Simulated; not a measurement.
# KF (Fm-3m): H_F, q = 0

How does the lattice of KF (Fm-3m) respond to H_F at charge 0, and which states lie at the filling edge? The model is a cell of 54 host atoms with 1 F taken out and 1 H put in.

Main program and level: unnamed code; plane-wave PAW DFT, PBEsol; relaxation and single points of a defect supercell.

### 1. The structure

The cell holds 54 atoms: 27 K, 26 F and 1 H. Cell: a = 11.262 Å, b = 11.262 Å, c = 11.262 Å, α = 60.0°, β = 60.0°, γ = 60.0°. It derives from KF (space group Fm-3m). Nearest the centre at fractional (0.500, 0.500, 0.500): H28 at 0.00 Å, K29 at 2.65 Å, K35 at 2.65 Å, K51 at 2.65 Å, K47 at 2.65 Å, K45 at 2.65 Å, K33 at 2.65 Å, F12 at 3.75 Å.

As a file:

```xyz
54
Lattice="0.0000 7.9632 7.9632 7.9632 0.0000 7.9632 7.9632 7.9632 0.0000" Properties=species:S:1:pos:R:3 pbc="T T T"
K     0.0000    0.0000    0.0000
F     2.6544    2.6544    2.6544
K     2.6544    2.6544    0.0000
F     5.3088    5.3088    2.6544
K     5.3088    5.3088    0.0000
F     7.9632    7.9632    2.6544
K     2.6544    0.0000    2.6544
F     5.3088    2.6544    5.3088
K     5.3088    2.6544    2.6544
F     7.9632    5.3088    5.3088
K     7.9632    5.3088    2.6544
F    10.6177    7.9632    5.3088
K     5.3088    0.0000    5.3088
F     7.9632    2.6544    7.9632
K     7.9632    2.6544    5.3088
F    10.6177    5.3088    7.9632
K    10.6177    5.3088    5.3088
F    13.2721    7.9632    7.9632
K     0.0000    2.6544    2.6544
F     2.6544    5.3088    5.3088
K     2.6544    5.3088    2.6544
F     5.3088    7.9632    5.3088
K     5.3088    7.9632    2.6544
F     7.9632   10.6177    5.3088
K     2.6544    2.6544    5.3088
F     5.3088    5.3088    7.9632
K     5.3088    5.3088    5.3088
H     7.9632    7.9632    7.9632
K     7.9632    7.9632    5.3088
F    10.6177   10.6177    7.9632
K     5.3088    2.6544    7.9632
F     7.9632    5.3088   10.6177
K     7.9632    5.3088    7.9632
F    10.6177    7.9632   10.6177
K    10.6177    7.9632    7.9632
F    13.2721   10.6177   10.6177
K     0.0000    5.3088    5.3088
F     2.6544    7.9632    7.9632
K     2.6544    7.9632    5.3088
F     5.3088   10.6177    7.9632
K     5.3088   10.6177    5.3088
F     7.9632   13.2721    7.9632
K     2.6544    5.3088    7.9632
F     5.3088    7.9632   10.6177
K     5.3088    7.9632    7.9632
F     7.9632   10.6177   10.6177
K     7.9632   10.6177    7.9632
F    10.6177   13.2721   10.6177
K     5.3088    5.3088   10.6177
F     7.9632    7.9632   13.2721
K     7.9632    7.9632   10.6177
F    10.6177   10.6177   13.2721
K    10.6177   10.6177   10.6177
F    13.2721   13.2721   13.2721
```

Screening for the image-charge correction: ε∞ = 2.02, ε0 = 6.21, from a response run on this crystal (DFPT, PBEsol) at that run's own cell.

The cell's shortest repeat is 11.3 Å.

### 2. Relaxing the atoms, PBEsol

Each atom starts 0.05 Å or so off its site in a random direction: a symmetric start keeps its symmetry, and would miss off-centre moves and Jahn–Teller distortions. Forces are taken at one point at (¼, ¼, ¼).

Contents of q0.relax/input.yaml:

```yaml
crystal:
  lattice:
    - [0.0, 2.6544134, 2.6544134]
    - [2.6544134, 0.0, 2.6544134]
    - [2.6544134, 2.6544134, 0.0]
  atoms:
    - { symbol: K, position: [0.0, 0.0, 0.0] }
    - { symbol: F, position: [0.5, 0.5, 0.5] }
  supercell: [3, 3, 3]
  defects: [{ substitution: { at: 27, symbol: H } }]
basis:
  ecutwfc: 420
  xc_grid: 2
hamiltonian:
  xc: pbesol
  pseudopotentials: { kind: paw, paw: { folder: soft_1 }, xc_functional: pbe }
kpoints:
  mp_grid: { grid: [1, 1, 1], shift: [0.25, 0.25, 0.25] }
scf:
  occupations: { method: fixed }
  max_iter: 100
output:
  forces: true
  charged_corrections: { epsilon: 2.02, static_epsilon: 6.21 }
relax:
  f_tol: 0.02
  max_steps: 80
  random_displacement: { amplitude: 0.05, seed: 1191 }
checkpoint:
  write: "../q0.relax.run"
  compress: false
  write_wavefunctions: true
  write_every: 100000
```

Launch:

```
dft run input.yaml --threads 4 --pin off --max-ram 7536MiB --backend cpu --events-out ev --progress --plain --runs-dir out
```

Numbers of over 12 decimals in the logs are rounded to 6 here.

Output:

```text
[... repeated set-up lines and file paths are left out, and long positions are rounded to six places ...]
Engine: dft, x86_64-unknown-linux-gnu
Pseudopotentials: kind: paw
Pseudopotential: K, paw, valence charge 9, recommended cutoff 420 eV (normal), soft_1/K.paw
Pseudopotential: F, paw, valence charge 7, recommended cutoff 420 eV (normal), soft_1/F.paw
Pseudopotential: H, paw, valence charge 1, recommended cutoff 420 eV (normal), soft_1/H.paw
Functional definition: PBEsol
  exchange = pbesol_x
  correlation = pbesol_c
Crystal: 54 atoms, lattice volume = 1009.949 Å³
Basis set: ecut = 420 eV, 19795 PW (Γ), exchange–correlation on 160×160×160 points (8 copies of the dense FFT grid, shifted against one another)
Bands: 267, of which v1, the nominal top of the filled ones, is band 213 counted from 1 (212 counted from 0)
Symmetry: 1 space group operations
k-points: 1
Non-local potential: K, projectors of the file, l = 0: 3, l = 1: 2, l = 2: 2
Non-local potential: F, projectors of the file, l = 0: 2, l = 1: 2, l = 2: 1
Non-local potential: H, projectors of the file, l = 0: 2, l = 1: 1
PAW form: soft (Blöchl's): semilocal exchange-correlation on the pseudo side does not see the compensation charge
PAW frozen core: K, regenerated for the run's functional, and the local potential with it (the file was generated under x = pbe(κ = 0.804, μ = 0.219515), c = pbe(β = 0.066725))
PAW frozen core: F, regenerated for the run's functional, and the local potential with it (the file was generated under x = pbe(κ = 0.804, μ = 0.219515), c = pbe(β = 0.066725))
PAW one-centre angular grid: K, 110 points (default); XC on 64 Gauss nodes
PAW one-centre angular grid: F, 110 points (default); XC on 64 Gauss nodes
PAW one-centre angular grid: H, 110 points (default); XC on 64 Gauss nodes
Initial density: superposition of atomic densities (chi_scale 0.1, normalization cell, long waves kept (reshape's long-wave potential 0.45 eV rms))
Initial wavefunctions: pseudopotential atomic-orbital guess
Functional: x = pbesol(κ = 0.804, μ = 0.123457), c = pbesol(β = 0.046)
SCF iter   1: F=—  HF=-61927.032980 eV  |F-HF|=—  |Δ(HF+E_count)|=         —  Δρ=2.21e-1  dr2=4.44e2  ethr=3.10e-3  ⟨swp⟩=5.0  Hψ=768  notcnv=0  defer=51
preconditioner: auto → Resta (q_TF=auto, 2.363 Å⁻¹)  ε∞=3.3  [insulator: Δε(μ)=1.460 eV  Ē_g=15.009 eV  n_scr=228 (ndim 8)  ℏωp=22.5 eV  f_vac=0.000  ε∞_Penn≈3.3]
SCF iter   2: F=—  HF=-61846.896344 eV  |F-HF|=—  |Δ(HF+E_count)|=    8.01e1  Δρ=1.14e-1  dr2=7.13e1  ethr=3.10e-3  ⟨swp⟩=4.0  Hψ=587  notcnv=0  defer=50
SCF iter   3: F=—  HF=-61829.393208 eV  |F-HF|=—  |Δ(HF+E_count)|=    1.75e1  Δρ=2.67e-2  dr2=6.50e0  ethr=3.10e-3  ⟨swp⟩=2.0  Hψ=474  notcnv=0  defer=50
SCF iter   4: F=—  HF=-61828.742864 eV  |F-HF|=—  |Δ(HF+E_count)|=   6.50e-1  Δρ=9.57e-3  dr2=9.61e-1  ethr=1.53e-3  ⟨swp⟩=2.0  Hψ=474  notcnv=0  defer=50
SCF iter   5: F=—  HF=-61828.704482 eV  |F-HF|=—  |Δ(HF+E_count)|=   3.84e-2  Δρ=1.65e-3  dr2=2.68e-2  ethr=2.26e-4  ⟨swp⟩=4.0  Hψ=369  notcnv=0  defer=52
SCF iter   6: F=—  HF=-61828.724498 eV  |F-HF|=—  |Δ(HF+E_count)|=   2.00e-2  Δρ=1.29e-3  dr2=1.07e-2  ethr=6.29e-6  ⟨swp⟩=4.0  Hψ=475  notcnv=0  defer=52
SCF iter   7: F=—  HF=-61828.723676 eV  |F-HF|=—  |Δ(HF+E_count)|=   8.22e-4  Δρ=4.97e-4  dr2=1.82e-3  ethr=2.51e-6  ⟨swp⟩=2.0  Hψ=404  notcnv=0  defer=52
SCF iter   8: F=—  HF=-61828.725368 eV  |F-HF|=—  |Δ(HF+E_count)|=   1.69e-3  Δρ=1.28e-4  dr2=1.73e-4  ethr=4.28e-7  ⟨swp⟩=2.0  Hψ=403  notcnv=0  defer=52
SCF iter   9: F=—  HF=-61828.725419 eV  |F-HF|=—  |Δ(HF+E_count)|=   5.15e-5  Δρ=3.04e-5  dr2=1.08e-5  ethr=4.06e-8  ⟨swp⟩=2.0  Hψ=401  notcnv=0  defer=52
SCF iter  10: F=-61828.725419 eV  HF=-61828.725421 eV  |F-HF|=1.50e-6  |Δ(HF+E_count)|=   1.61e-6  Δρ=1.79e-5  dr2=1.94e-6  ethr=2.35e-9  ⟨swp⟩=3.0  Hψ=669  notcnv=0
SCF 1 converged in 10 iterations: F = -61828.725419 eV  dr2 = 1.94e-6
  greatest PAW one-centre occupation: 0.987 electrons in one spin orbital (limit 2), on the K atom at site 28 (counted from 0), in its partial waves of l = 0
relax step   1: F+E_penalty+E_count = -61828.72541943 eV  Δ(F+E_penalty+E_count) = +0.000e0 eV  max|allowed force component| = 2.589e-1 eV/Å  Δτ_max = 0.0000 Å  (10 SCF iters, dr2 threshold 1.00e-5 eV, accepted)
[... the SCF cycles and remarks between the steps are left out from here to the last step ...]
relax step   2: F+E_penalty+E_count = -61828.74305039 eV  Δ(F+E_penalty+E_count) = -1.763e-2 eV  max|allowed force component| = 3.471e-1 eV/Å  Δτ_max = 0.1923 Å  (8 SCF iters, dr2 threshold 4.19e-6 eV, accepted)
relax step   3: F+E_penalty+E_count = -61828.92519096 eV  Δ(F+E_penalty+E_count) = -1.821e-1 eV  max|allowed force component| = 1.397e-2 eV/Å  Δτ_max = 0.1117 Å  (6 SCF iters, dr2 threshold 7.53e-6 eV, accepted)
iter 1 solved again at ethr=9.65e-10 eV; its pass at ethr=3.10e-3 eV (dr2=4.11e-6 eV) is discarded
SCF iter   1: F=—  HF=-61828.925174 eV  |F-HF|=—  |Δ(HF+E_count)|=         —  Δρ=2.34e-5  dr2=4.11e-6  ethr=9.65e-10  ⟨swp⟩=1.0  Hψ=710  notcnv=0  defer=52
SCF iter   2: F=—  HF=-61828.925189 eV  |F-HF|=—  |Δ(HF+E_count)|=   1.51e-5  Δρ=1.24e-5  dr2=1.58e-6  ethr=9.65e-10  ⟨swp⟩=2.0  Hψ=296  notcnv=0  defer=52
SCF iter   3: F=—  HF=-61828.925192 eV  |F-HF|=—  |Δ(HF+E_count)|=   2.80e-6  Δρ=9.94e-6  dr2=7.35e-7  ethr=3.70e-10  ⟨swp⟩=2.0  Hψ=377  notcnv=0  defer=52
SCF iter   4: F=-61828.925192 eV  HF=-61828.925192 eV  |F-HF|=1.61e-8  |Δ(HF+E_count)|=   3.10e-7  Δρ=1.53e-6  dr2=1.77e-8  ethr=2.35e-11  ⟨swp⟩=2.0  Hψ=887  notcnv=0
SCF 4 converged in 4 iterations: F = -61828.925192 eV  dr2 = 1.77e-8
relax step   4: F+E_penalty+E_count = -61828.92519218 eV  Δ(F+E_penalty+E_count) = -1.222e-6 eV  max|allowed force component| = 1.373e-2 eV/Å  Δτ_max = 0.0000 Å  (4 SCF iters, accepted)
NSCF: frozen V_eff on 1 k-points
the search or the solves at the SCF's close seem to have found levels that the self-consistency loop had missed (the run counts 2). By its estimate they hold under 1e-12 electrons; where the run keeps them, the occupations were computed again with them
SCF converged after 4 iterations
Free energy (F): -61828.925192 eV
Harris-Foulkes:  -61828.925192 eV  (|F-HF|=1.61e-8)
Internal energy: -61828.925192 eV  (E = F + TS)
E sigma→0 (E₀):  -61828.925192 eV
Fermi energy:    3.772010 eV
--- Per-component energies (eV) ---
  E_band       = -3318.986678
  E_kinetic    = 12051.064754
  E_local      = -29638.694823  (includes V_loc(G=0)·N_el)
  E_nonlocal   = 2637.474006
  E_hartree    = 10673.682628
  E_xc         = -5623.179369
  E_vxc        = -7030.067611  (∫ρ·V_xc dr)
  E_paw        = -25718.743527  (= ΣΔE_a)
  E_vpaw       = -2686.146057  (= ΣTr[D̂ρ^β])
  E_aug_tail   = 0.017113  (compensation charges beyond the density's cutoff)
  E_ewald      = -26214.562385
  E_core_change = 4.016412  (= ΣΔE_core)
  E_smearing   = -0.000000  (= −TS)
  E_closure    = -0.000000  (closes the sum)
  Σ components = -61828.925192   (vs F -61828.925192, Δ=0.00e0)
--- Forces (eV/Å), atoms counted from 1 ---
  atom   1  K      0.00613770     0.00404218     0.00562581
  atom   2  F     -0.00129253    -0.00061958    -0.00636323
  [... 9 atoms left out ...]
  atom  12  F      0.00081490    -0.00360432    -0.00109985
  [... 15 atoms left out ...]
  atom  28  H      0.00918748    -0.00271661    -0.00189625
  atom  29  K     -0.00161910    -0.00426820     0.00674724
  atom  30  F      0.00344037     0.00646659     0.00456610
  [... 1 atom left out ...]
  atom  32  F      0.00026619    -0.00016272    -0.00325760
  atom  33  K     -0.00740899    -0.00535245    -0.00426660
  [... 1 atom left out ...]
  atom  35  K     -0.00962589     0.00264730     0.00535099
  [... 9 atoms left out ...]
  atom  45  K     -0.00671878     0.00415816     0.00011333
  [... 1 atom left out ...]
  atom  47  K      0.00005183    -0.00095701     0.00576031
  [... 3 atoms left out ...]
  atom  51  K      0.00787955    -0.00647478     0.00043632
  [... 3 atoms left out ...]
  max |Σ_I F_I| component: 3.24e-5 eV/Å
--- Band table (eV) ---
  k-point 0: bands = ["-24.4684", "-24.4233", "-24.4042", "-24.4028", [... 259 left out ...] "11.9350", "11.9361", "11.9757", "12.0029"]
--- Relaxed structure (4 steps of the walk, 4 accepted, 0 SCFs on fresh bases) ---
  F+E_penalty+E_count = -61828.92519218 eV   max|allowed force component| = 1.373e-2 eV/Å
  atoms:
    - { symbol: K, position: [0.000307, -0.000404, 1.3810341348547428e-5] }
    - { symbol: F, position: [0.167047, 0.166934, 0.166114] }
    [... 9 atoms left out ...]
    - { symbol: F, position: [0.166312, 0.500050, 0.833680] }
    [... 15 atoms left out ...]
    - { symbol: H, position: [0.500846, 0.499441, 0.499596] }
    - { symbol: K, position: [0.330691, 0.330453, 0.669398] }
    - { symbol: F, position: [0.500113, 0.499996, 0.833357] }
    [... 1 atom left out ...]
    - { symbol: F, position: [0.500635, 0.833812, 0.165701] }
    - { symbol: K, position: [0.331247, 0.669247, 0.330672] }
    [... 1 atom left out ...]
    - { symbol: K, position: [0.330697, 0.669501, 0.669165] }
    [... 9 atoms left out ...]
    - { symbol: K, position: [0.669416, 0.330867, 0.330414] }
    [... 1 atom left out ...]
    - { symbol: K, position: [0.669588, 0.330361, 0.669360] }
    [... 3 atoms left out ...]
    - { symbol: K, position: [0.669923, 0.668966, 0.330544] }
    [... 3 atoms left out ...]
```

Wall time 50 s (4 threads of Intel Xeon Platinum 8259CL at 2.50GHz (Skylake/Cascade Lake), shared host); peak memory 1.8 GiB; 3.1 min of CPU time.

Relaxation path:

```
step  energy less that of the first step (eV)  largest force component (eV/Å)
   1                                   0.0000                          0.2589
   2                                  -0.0176                          0.3471
   3                                  -0.1998                          0.0140
   4                                  -0.1998                          0.0137
```

The atoms that moved most (Å, from the sites as typed, ahead of the random displacement, the mean shift of all atoms taken out):

```csv
atom,dx,dy,dz,length
K29,0.001,0.000,-0.046,0.046
K35,0.045,-0.002,-0.001,0.045
K47,0.000,0.044,-0.003,0.044
K51,-0.002,0.003,0.042,0.042
K45,-0.041,-0.002,0.000,0.041
K33,0.002,-0.038,0.002,0.038
F42,-0.001,0.016,0.000,0.016
F6,0.002,0.001,-0.014,0.015
```

The largest force component ends at 0.0137 eV/Å, within the tolerance of 0.02 eV/Å. The energy fell by 0.20 eV, counted from the randomly displaced start.

Neighbours of H28 at the end:

| atom | distance (Å) |
| --- | --- |
| K45 | 2.690 |
| K47 | 2.696 |
| K33 | 2.696 |
| K51 | 2.696 |
| K29 | 2.701 |
| K35 | 2.705 |
| F40 | 3.754 |
| F22 | 3.755 |
| F46 | 3.756 |
| F24 | 3.757 |
| F30 | 3.758 |
| F44 | 3.761 |
| F32 | 3.763 |
| F10 | 3.763 |
| F26 | 3.763 |
| F12 | 3.765 |

(Continued in part 2 of 2.)

[Logs are printed without paths, hosts, clocks, repeated set-up lines and the standing remarks that a program may print on its own settings, such as how far it seeks lower states.]

[Hosts, paths, dates, database ids (printed as entryN), source tags and the programs' standing remarks are cut or masked in the printed files.]

[A defect's name tells the site on which it was built; relaxed atoms can leave that site.]

[For some hosts the program warned that the k-mesh of the response run may be too coarse for force constants and the static dielectric constant; such warnings are not shown here.]
